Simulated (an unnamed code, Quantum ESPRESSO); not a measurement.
# YHg (Pm-3m): faulty phonon inputs

What do faulty inputs do to a phonon run on YHg (Pm-3m)?

Main program and level: Quantum ESPRESSO 7.5; DFT LDA, scalar-relativistic, plane waves, PseudoDojo norm-conserving pseudopotentials.

This is a report of a sequence of runs, with most program output left out.

**1. Set-up**

It takes space group Pm-3m (No. 221, cubic). Conventional cell: a = 3.624 Å, b = 3.624 Å, c = 3.624 Å, α = 90.00°, β = 90.00°, γ = 90.00°. Y has 8 Hg at 3.14 Å nearest. Nearest to Hg lie 8 Y at 3.14 Å. Farther neighbours are not listed.

Coordinates:

```
Y Hg
1.0
     3.62371    0.00000    0.00000
     0.00000    3.62371    0.00000
     0.00000    0.00000    3.62371
Y Hg
1 1
Direct
  0.50000 0.50000 0.50000
  0.00000 0.00000 0.00000
```

**2. Self-consistent run for the response**

Perturbation theory inherits every error of the wavefunctions, so the threshold is set near the limit of the arithmetic. Occupations are smeared.

Contents of scf.in:

```
 &control
    calculation='scf',
    prefix='x',
    outdir='./tmp',
    pseudo_dir='./pseudo',
    tprnfor=.true.,
    tstress=.true.,
 /
 &system
    ibrav=1,
    celldm(1)=6.84782435,
    nat=2,
    ntyp=2,
    ecutwfc=72.0,
    occupations='smearing',
    smearing='mv',
    degauss=0.02,
 /
 &electrons
    conv_thr=1.0d-12,
    mixing_beta=0.7,
    electron_maxstep=100,
 /
ATOMIC_SPECIES
 Y      88.9058  Y.upf
 Hg    200.5920  Hg.upf
ATOMIC_POSITIONS crystal
 Y      0.500000000   0.500000000   0.500000000
 Hg     0.000000000   0.000000000   0.000000000
K_POINTS automatic
 8 8 8 0 0 0
```

Command:

```console
$ OMP_NUM_THREADS=1 mpirun -n 4 pw.x -nk 4 -in scf.in > scf.out
```

It took 12 s on 4 MPI ranks of Arm Neoverse V1, shared host.

This step gave:

* volume per atom: 23.79 Å³
* pressure: -0.008 GPa
* gap on the k-mesh: 0 eV

The cell stands at -0.008 GPa, close enough for phonons.

**3. Zone-centre response**

At q = 0 one unit cell holds all displacements; symmetry groups them into irreducible representations that are solved one by one. With smeared occupations no response to a homogeneous field can be asked.

Contents of ph.in:

```
phonons
 &inputph
    prefix='x',
    outdir='./tmp',
    fildyn='g.dyn',
    tr2_ph=1.0d-18,
    alpha_mix(1)=0.4,
    nmix_ph=8,
 /
0.000000000 0.000000000 0.000000000
```

Command:

```console
$ OMP_NUM_THREADS=1 mpirun -n 4 ph.x -nk 4 -in ph.in > ph.out
```

Run time: 2.9 min. Hardware: 4 MPI ranks; 12 min of CPU time.

This step gave:

| Property | Result |
| --- | --- |
| largest acoustic frequency at the zone centre before the sum rule | -0.47 cm⁻¹ |
| highest optical zone-centre mode (no LO-TO term) | 105.3 cm⁻¹ |
| lowest optical zone-centre mode | 105.3 cm⁻¹ |

The acoustic modes at Γ come out as far as 0.5 cm⁻¹ from zero, where they should vanish, a small numerical error.

**4. Linear response at Γ: no wavevector line**

It starts from a fresh copy of the ground state of step 2.

Contents of ph.in:

```
phonons
 &inputph
    prefix='x',
    outdir='./tmp',
    fildyn='b.dyn',
    tr2_ph=1.0d-18,
    alpha_mix(1)=0.4,
    nmix_ph=8,
 /
```

It took 0.48 s on 4 MPI ranks.

The program refused the input: “Error in routine phq_readin (1): reading xq”.

The fault: no wavevector line.

Without ldisp the wavevector has to follow the namelist.

**5. Linear response at Γ: a misspelt key**

It starts from a fresh copy of the ground state of step 2.

ph.in: that of step 4 with these lines changed.

```diff
@@ -8,2 +8,4 @@
     nmix_ph=8,
+    tr2ph=1.0d-14,
  /
+0.000000000 0.000000000 0.000000000
```

Wall time 0.48 s (4 MPI ranks).

The program refused the input: “Error in routine read_namelists (1): bad line in namelist &inputph: " tr2ph=1.0d-14," (error could be in the previous line)”.

The fault: a misspelt key.

The parser knows a fixed set of names; the spelling has to be mended.

**6. Summary of results**

* No wavevector line (ph.x): refused: Error in routine phq_readin (1): reading xq
* A misspelt key (ph.x): refused: Error in routine read_namelists (1): bad line in namelist &inputph: " tr2ph=1.0d-14," (error could be in the previous line)

**Reading.** An error message ends the chain for no wavevector line and a misspelt key.

[Host names and launcher messages were left out of these logs when they were recorded.]

[Logs are printed without paths, hosts, clocks, repeated set-up lines and the standing remarks that a program may print on its own settings, such as how far it seeks lower states.]

[Hosts, paths, dates, database ids (printed as entryN), source tags and the programs' standing remarks are cut or masked in the printed files.]
